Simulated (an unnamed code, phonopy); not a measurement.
## ZrS2: pressure against volume, fitted and tested on a withheld row

System: ZrS2, 1 Zr and 2 S in the cell, space group P-3m1. From the study “ZrS2 (P-3m1): a volume series of phonon spectra”.

Method: DFT LDA, scalar-relativistic, plane waves, PAW; PAW set soft_1 (unnamed code). Settings shared by all rows: cutoff 420 eV.

The table, with one value held back:

```tsv
volume (Å³/atom)	pressure (GPa)
20.465	1.225
20.782	0.559
21.098	0.001
21.415	-0.465
21.731	-0.835
22.153	?
```

What pressure should the row at volume = 22.153 Å³/atom hold? Fit a suitable law to the other rows.

**Law.** The bulk modulus is B = −dP/d ln V, and it changes with volume, so the pressure is fitted as a parabola in u = ln(V/21.415). In symbols, P = c0 + c1 u + c2 u², with pressure in GPa.

**Fit.** Least squares on 5 rows gives c0 = -0.46481, c1 = -28.1849 and c2 = 199.348.

```tsv
volume (Å³/atom)	u	computed	fit	computed − fit
20.465	-0.045376	1.225	1.2245	0.0005
20.782	-0.030004	0.559	0.5603	-0.0013
21.098	-0.014913	0.001	-0.0001	0.0011
21.415	0	-0.465	-0.4648	-0.0002
21.731	0.014648	-0.835	-0.8349	-0.0001
```

At V = 21.415, where u = 0, the slope gives B = −dP/d ln V = 28.2 GPa. The fit crosses zero pressure at u = -0.0149, V = 21.1 Å³/atom.

**Prediction.** At volume = 22.153 Å³/atom, u = 0.033881, so the law predicts -1.1909 GPa. The computed value is -1.196 GPa, 0.0051 below the prediction (0.4 % of it). The row lies beyond the fitted rows, so this is an extrapolation. The miss is 6.2 times the rms residual of the fit, 0.0008.

Wall times in the study that this comes from, which may hold more runs than are used here (unnamed code, LDA, ZrS2, 3 atoms, cutoff 420 eV), all on 1 × NVIDIA GB200 (shared by up to 2 runs) with 18 threads of Arm Neoverse V2, shared host:

| run | k-mesh | q-mesh | runs | wall time |
| --- | --- | --- | --- | --- |
| SCF | 6×6×4 | – | 1 | 0.99 s |
| cell relaxation | 9×9×6 | – | 1 | 5.3 s |
| cell relaxation | 12×12×6 | – | 7 | 2.5 to 12 s each |
| DFPT phonons | 12×12×6 | 3×3×2 | 6 | 15 to 33 s each |

[Logs are printed without paths, hosts, clocks, repeated set-up lines and the standing remarks that a program may print on its own settings, such as how far it seeks lower states.]

[Hosts, paths, dates, database ids (printed as entryN), source tags and the programs' standing remarks are cut or masked in the printed files.]

[A step with changed settings may run another functional than the one named; its input shows which.]
